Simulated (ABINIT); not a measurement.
## Li3OBr (Pm-3m): G0W0 in ABINIT against the plane-wave cutoff

Aim: move the plane-wave cutoff of a G0W0 run on Li3OBr (Pm-3m) over a wide range.

Method: LDA and many-body steps on it, plane waves, in ABINIT 10.8.3.

Report form: the programs' logs are mostly left out.

**1. Starting point**

Symmetry: Pm-3m, No. 221, cubic system. Conventional cell: a = 3.949 Å, b = 3.949 Å, c = 3.949 Å, α = 90.00°, β = 90.00°, γ = 90.00°. Li has 2 O at 1.97 Å and 8 Li at 2.79 Å and 4 Br at 2.79 Å nearest. Nearest to Br lie 12 Li at 2.79 Å. O has 6 Li at 1.97 Å nearest. Farther neighbours and most contacts between anions are not listed.

The cell and positions are those that the Materials Project relaxed with its own functionals (PBE, PBE+U or r2SCAN), kept fixed.

**2. Empty states on the mesh, 2×2×2 mesh, 119 bands**

This step: ABINIT 10.8.3; DFT, LDA, plane waves, norm-conserving pseudopotentials.

The sums over transitions need many empty states on a uniform mesh; this step solves for them.

run.abi reads:

```
acell 3*1.0 Angstrom
rprim 
  3.948643000000 0.000000000000 0.000000000000
  0.000000000000 3.948643000000 0.000000000000
  0.000000000000 0.000000000000 3.948643000000
ntypat 3
znucl 3 35 8
natom 5
typat 1 1 1 2 3
xred 
  0.500000000000 0.000000000000 0.000000000000
  0.000000000000 0.000000000000 0.500000000000
  0.000000000000 0.500000000000 0.000000000000
  0.500000000000 0.500000000000 0.500000000000
  0.000000000000 0.000000000000 0.000000000000
pp_dirpath "pseudos"
pseudos "Li.upf, Br.upf, O.upf"
ecut 36
ngkpt 2 2 2
nshiftk 1
shiftk 0 0 0
kptopt 1
chksymbreak 0
irdden 1
istwfk *1
nband 119
prtvol 0
optdriver 6
gwr_task "HDIAGO"
paral_kgb 0
occopt 1
indata_prefix "in"
outdata_prefix "out"
tmpdata_prefix "tmp"
```

Started as:

```
OMP_NUM_THREADS=1 mpirun -n 4 abinit run.abi > log
```

Wall time 1.8 min (4 MPI ranks of Arm Neoverse N1, shared host); peak memory 4.2 GiB; 7.1 min of CPU time.

This step gave:

```
gap                                                           : 4.253 eV
k of the valence top                                          : 0.5, 0.5, 0
k of the conduction bottom                                    : 0.5, 0.5, 0
least direct gap                                              : 4.253 eV
k points computed                                             : 4
lowest point of the top converged band, above the valence top : 72.5168 eV
```

On this mesh the gap is 4.253 eV.

The density comes from a self-consistent run that is not shown.

**3. Empty states on the mesh, 2×2×2 mesh, 40 bands**

run.abi, as its differences from that of step 2:

```diff
@@ -17,3 +17,3 @@
 pseudos "Li.upf, Br.upf, O.upf"
-ecut 36
+ecut 22
 ngkpt 2 2 2
@@ -23,10 +23,10 @@
 chksymbreak 0
+iscf -2
 irdden 1
 istwfk *1
-nband 119
+nband 40
+nbdbuf 4
+tolwfr 1e-09
+nstep 60
 prtvol 0
-optdriver 6
-gwr_task "HDIAGO"
-paral_kgb 0
-occopt 1
 indata_prefix "in"
```

The job ended after 5.1 s (4 MPI ranks; peak memory 0.23 GiB).

Numbers from this step:

| Quantity | Value |
| --- | --- |
| gap | 4.242 eV |
| k of the valence top | 0.5, 0.5, 0 |
| k of the conduction bottom | 0.5, 0.5, 0 |
| least direct gap | 4.242 eV |
| k points computed | 4 |
| lowest point of the top converged band, above the valence top | 26.22 eV |

On this mesh the gap is 4.242 eV.

**4. Empty states on the mesh, 2×2×2 mesh, 40 bands**

run.abi, as its differences from that of step 3:

```diff
@@ -17,3 +17,3 @@
 pseudos "Li.upf, Br.upf, O.upf"
-ecut 22
+ecut 29
 ngkpt 2 2 2
```

Run time: 6.8 s. Hardware: 4 MPI ranks; peak memory 0.25 GiB; 27 s of CPU time.

This step gave:

```yaml
gap: 4.258 eV
k_of_the_valence_top: 0.5, 0.5, 0
k_of_the_conduction_bottom: 0.5, 0.5, 0
least_direct_gap: 4.258 eV
k_points_computed: 4
lowest_point_of_the_top_converged_band_above_the_valence_top: 26.25 eV
```

On this mesh the gap is 4.258 eV.

**5. Empty states on the mesh, 2×2×2 mesh, 40 bands**

run.abi, as its differences from that of step 4:

```diff
@@ -17,3 +17,3 @@
 pseudos "Li.upf, Br.upf, O.upf"
-ecut 29
+ecut 45
 ngkpt 2 2 2
```

Elapsed: 10 s, on 4 MPI ranks; peak memory 0.29 GiB.

Numbers from this step:

```
gap                                                           : 4.252 eV
k of the valence top                                          : 0.5, 0.5, 0
k of the conduction bottom                                    : 0.5, 0.5, 0
least direct gap                                              : 4.252 eV
k points computed                                             : 4
lowest point of the top converged band, above the valence top : 26.24 eV
```

On this mesh the gap is 4.252 eV.

**6. Screening, 2×2×2 mesh, 36 bands, screening to 106.1 eV**

The RPA dielectric matrix is built and inverted for each q.

This step: RPA screening on LDA, plane waves, norm-conserving pseudopotentials.

run.abi, as its differences from that of step 5:

```diff
@@ -17,3 +17,3 @@
 pseudos "Li.upf, Br.upf, O.upf"
-ecut 45
+ecut 22
 ngkpt 2 2 2
@@ -23,10 +23,11 @@
 chksymbreak 0
-iscf -2
-irdden 1
 istwfk *1
-nband 40
-nbdbuf 4
-tolwfr 1e-09
-nstep 60
-prtvol 0
+occopt 1
+irdwfk 1
+optdriver 3
+nband 36
+ecuteps 3.9
+inclvkb 2
+awtr 1
+symchi 1
 indata_prefix "in"
```

Run time: 4.7 s. Hardware: 4 MPI ranks; peak memory 0.3 GiB.

Numbers from this step:

| Item | Value |
| --- | --- |
| ε∞ with local fields, on this mesh, along the program's q direction | 4.496 |
| the same without local fields | 5.040 |
| plasma frequency | 22.20 eV |
| plane waves in the screening matrix | 171 |

Local fields lower ε∞ by 11 %. On a Γ-centred mesh this coarse the value itself is usually too large, while a short band sum pulls it down.

**7. 22 Ha**

This step: G0W0 on LDA, plane waves, norm-conserving pseudopotentials.

run.abi, as its differences from that of step 6:

```diff
@@ -26,8 +26,17 @@
 irdwfk 1
-optdriver 3
+optdriver 4
 nband 36
+gwcalctyp 0
+ecutsigx 22
+symsigma 1
+nkptgw 2
+kptgw 
+  0.5000000000 0.5000000000 0.0000000000
+  0.0000000000 0.0000000000 0.0000000000
+bdgw 
+  10 13
+  9 14
 ecuteps 3.9
-inclvkb 2
-awtr 1
-symchi 1
+irdscr 1
+ppmodel 1
 indata_prefix "in"
```

The job ended after 4.6 s (4 MPI ranks; peak memory 0.31 GiB; 18 s of CPU time).

Numbers from this step:

* G0W0 gap on the points computed: 6.048 eV
* starting gap on the mesh: 4.242 eV
* k of the valence top: 0.5, 0.5, 0
* k of the conduction bottom: 0.5, 0.5, 0
* Z at the valence top: 0.774
* Z at the conduction bottom: 0.84
* least direct G0W0 gap on the computed points: 6.048 eV

**8. Screening, 2×2×2 mesh, 36 bands, screening to 106.1 eV**

This step: RPA screening on LDA, plane waves, norm-conserving pseudopotentials.

run.abi, as its differences from that of step 7:

```diff
@@ -17,3 +17,3 @@
 pseudos "Li.upf, Br.upf, O.upf"
-ecut 22
+ecut 29
 ngkpt 2 2 2
@@ -26,17 +26,8 @@
 irdwfk 1
-optdriver 4
+optdriver 3
 nband 36
-gwcalctyp 0
-ecutsigx 22
-symsigma 1
-nkptgw 2
-kptgw 
-  0.5000000000 0.5000000000 0.0000000000
-  0.0000000000 0.0000000000 0.0000000000
-bdgw 
-  10 13
-  9 14
 ecuteps 3.9
-irdscr 1
-ppmodel 1
+inclvkb 2
+awtr 1
+symchi 1
 indata_prefix "in"
```

The job ended after 5.6 s (4 MPI ranks; peak memory 0.36 GiB; 22 s of CPU time).

Numbers from this step:

```
ε∞ with local fields, on this mesh, along the program's q direction : 4.47
the same without local fields                                       : 5.010
plasma frequency                                                    : 22.20 eV
plane waves in the screening matrix                                 : 171
```

**9. 29 Ha**

The self-energy is evaluated for the states that the input lists, and the levels follow from it, in one-shot runs by the linearised quasiparticle equation.

This step: G0W0 on LDA, plane waves, norm-conserving pseudopotentials.

run.abi, as its differences from that of step 8:

```diff
@@ -26,8 +26,17 @@
 irdwfk 1
-optdriver 3
+optdriver 4
 nband 36
+gwcalctyp 0
+ecutsigx 29
+symsigma 1
+nkptgw 2
+kptgw 
+  0.5000000000 0.5000000000 0.0000000000
+  0.0000000000 0.0000000000 0.0000000000
+bdgw 
+  10 13
+  9 14
 ecuteps 3.9
-inclvkb 2
-awtr 1
-symchi 1
+irdscr 1
+ppmodel 1
 indata_prefix "in"
```

The job ended after 5.1 s (4 MPI ranks; peak memory 0.32 GiB; 20 s of CPU time).

This step gave:

```yaml
g0w0_gap_on_the_points_computed: 6.062 eV
starting_gap_on_the_mesh: 4.258 eV
k_of_the_valence_top: 0.5, 0.5, 0
k_of_the_conduction_bottom: 0.5, 0.5, 0
z_at_the_valence_top: 0.773
z_at_the_conduction_bottom: 0.84
least_direct_g0w0_gap_on_the_computed_points: 6.062 eV
```

The gap on the mesh goes from 4.26 eV to 6.06 eV, a correction of +1.80 eV.

**10. Screening, 2×2×2 mesh, 36 bands, screening to 106.1 eV**

This step: RPA screening on LDA, plane waves, norm-conserving pseudopotentials.

run.abi, as its differences from that of step 9:

```diff
@@ -17,3 +17,3 @@
 pseudos "Li.upf, Br.upf, O.upf"
-ecut 29
+ecut 36
 ngkpt 2 2 2
@@ -26,17 +26,8 @@
 irdwfk 1
-optdriver 4
+optdriver 3
 nband 36
-gwcalctyp 0
-ecutsigx 29
-symsigma 1
-nkptgw 2
-kptgw 
-  0.5000000000 0.5000000000 0.0000000000
-  0.0000000000 0.0000000000 0.0000000000
-bdgw 
-  10 13
-  9 14
 ecuteps 3.9
-irdscr 1
-ppmodel 1
+inclvkb 2
+awtr 1
+symchi 1
 indata_prefix "in"
```

It took 6 s on 4 MPI ranks; peak memory 0.24 GiB; 24 s of CPU time.

Numbers from this step:

```yaml
eps_infinity_with_local_fields_on_this_mesh_along_the_program_s_q_direction: 4.470
the_same_without_local_fields: 5.010
plasma_frequency: 22.20 eV
plane_waves_in_the_screening_matrix: 171
```

**11. 36 Ha**

This step: G0W0 on LDA, plane waves, norm-conserving pseudopotentials.

run.abi, as its differences from that of step 10:

```diff
@@ -26,8 +26,17 @@
 irdwfk 1
-optdriver 3
+optdriver 4
 nband 36
+gwcalctyp 0
+ecutsigx 36
+symsigma 1
+nkptgw 2
+kptgw 
+  0.5000000000 0.5000000000 0.0000000000
+  0.0000000000 0.0000000000 0.0000000000
+bdgw 
+  10 13
+  9 14
 ecuteps 3.9
-inclvkb 2
-awtr 1
-symchi 1
+irdscr 1
+ppmodel 1
 indata_prefix "in"
```

The job ended after 5.6 s (4 MPI ranks; peak memory 0.23 GiB; 22 s of CPU time).

Numbers from this step:

```yaml
g0w0_gap_on_the_points_computed: 6.055 eV
starting_gap_on_the_mesh: 4.253 eV
k_of_the_valence_top: 0.5, 0.5, 0
k_of_the_conduction_bottom: 0.5, 0.5, 0
least_direct_g0w0_gap_on_the_computed_points: 6.055 eV
```

Against the run before, the gap moves by −0.007 eV.

**12. Screening, 2×2×2 mesh, 36 bands, screening to 106.1 eV**

This step: RPA screening on LDA, plane waves, norm-conserving pseudopotentials.

run.abi, as its differences from that of step 11:

```diff
@@ -17,3 +17,3 @@
 pseudos "Li.upf, Br.upf, O.upf"
-ecut 36
+ecut 45
 ngkpt 2 2 2
@@ -26,17 +26,8 @@
 irdwfk 1
-optdriver 4
+optdriver 3
 nband 36
-gwcalctyp 0
-ecutsigx 36
-symsigma 1
-nkptgw 2
-kptgw 
-  0.5000000000 0.5000000000 0.0000000000
-  0.0000000000 0.0000000000 0.0000000000
-bdgw 
-  10 13
-  9 14
 ecuteps 3.9
-irdscr 1
-ppmodel 1
+inclvkb 2
+awtr 1
+symchi 1
 indata_prefix "in"
```

The job ended after 7.3 s (4 MPI ranks; peak memory 0.63 GiB; 29 s of CPU time).

This step gave:

* ε∞ with local fields, on this mesh, along the program's q direction: 4.470
* the same without local fields: 5.009
* plasma frequency: 22.20 eV
* plane waves in the screening matrix: 171

**13. 45 Ha**

This step: G0W0 on LDA, plane waves, norm-conserving pseudopotentials.

run.abi, as its differences from that of step 12:

```diff
@@ -26,8 +26,17 @@
 irdwfk 1
-optdriver 3
+optdriver 4
 nband 36
+gwcalctyp 0
+ecutsigx 45
+symsigma 1
+nkptgw 2
+kptgw 
+  0.5000000000 0.5000000000 0.0000000000
+  0.0000000000 0.0000000000 0.0000000000
+bdgw 
+  10 13
+  9 14
 ecuteps 3.9
-inclvkb 2
-awtr 1
-symchi 1
+irdscr 1
+ppmodel 1
 indata_prefix "in"
```

Run time: 6.2 s. Hardware: 4 MPI ranks; peak memory 0.65 GiB; 24 s of CPU time.

Numbers from this step:

```
G0W0 gap on the points computed              : 6.065 eV
starting gap on the mesh                     : 4.252 eV
k of the valence top                         : 0.5, 0.5, 0
k of the conduction bottom                   : 0.5, 0.5, 0
least direct G0W0 gap on the computed points : 6.065 eV
```

Against the run before, the gap moves by +0.010 eV.

**14. Side by side**

Times are wall times on 4 MPI ranks of Arm Neoverse N1, shared host, good to a factor of about two. A run's time includes the screening step that it read.

```tsv
run	mesh	bands	screening cutoff (eV)	DFT gap (eV)	gap on the mesh (eV)	direct (eV)	ε∞ used	time
22 Ha	2×2×2	36	106.1	4.242	6.048	6.048	4.50	9.2 s
29 Ha	2×2×2	36	106.1	4.258	6.062	6.062	4.47	11 s
36 Ha	2×2×2	36	106.1	4.253	6.055	6.055	4.47	12 s
45 Ha	2×2×2	36	106.1	4.252	6.065	6.065	4.47	14 s
```

**15. Outcome**

* 22 Ha: 6.048 eV
* 29 Ha: 6.062 eV
* 36 Ha: 6.055 eV
* 45 Ha: 6.065 eV
* known limits: not at the basis limit; no spin-orbit coupling; coarse k mesh

What this shows: The setting moved: plane-wave cutoff. From 22 Ha to 45 Ha the gap moves by +0.02 eV. The last step still moves it by +0.010 eV. Bands and screening cutoff are coupled, so a series along one setting does not show full convergence. Bands and cutoff are finite, so the gap is not at the basis limit. The miss can reach some tenths of an eV and take either sign; the mesh is an error of its own. In the G0W0 runs levels were corrected at 2 k points alone, so a gap called «on the mesh» is the least over those, and an edge elsewhere would be missed. The 2×2×2 mesh is coarse for this cell, which bears on the long-range parts of exchange and screening. The many-body steps are scalar-relativistic: spin-orbit coupling is not in them.

[Paths, hosts, dates, memory and timing lines, banners, echoed tables and standing remarks are left out of the program output.]

[Logs are printed without paths, hosts, clocks, repeated set-up lines and the standing remarks that a program may print on its own settings, such as how far it seeks lower states.]

[Runs of the session that timed out or met a known fault of the program may be left out.]

[Hosts, paths, dates, database ids (printed as entryN), source tags and the programs' standing remarks are cut or masked in the printed files.]

[G0W0 gaps are taken among the corrected bands and points alone; a level outside them can change the order at an edge.]

[Where the unnamed code stands beside ABINIT at settings called matched, ABINIT's density can come from a denser mesh and the files from another edition; pairs whose starting gaps differed by over 0.03 eV were left out, so agreement reads better than it is.]
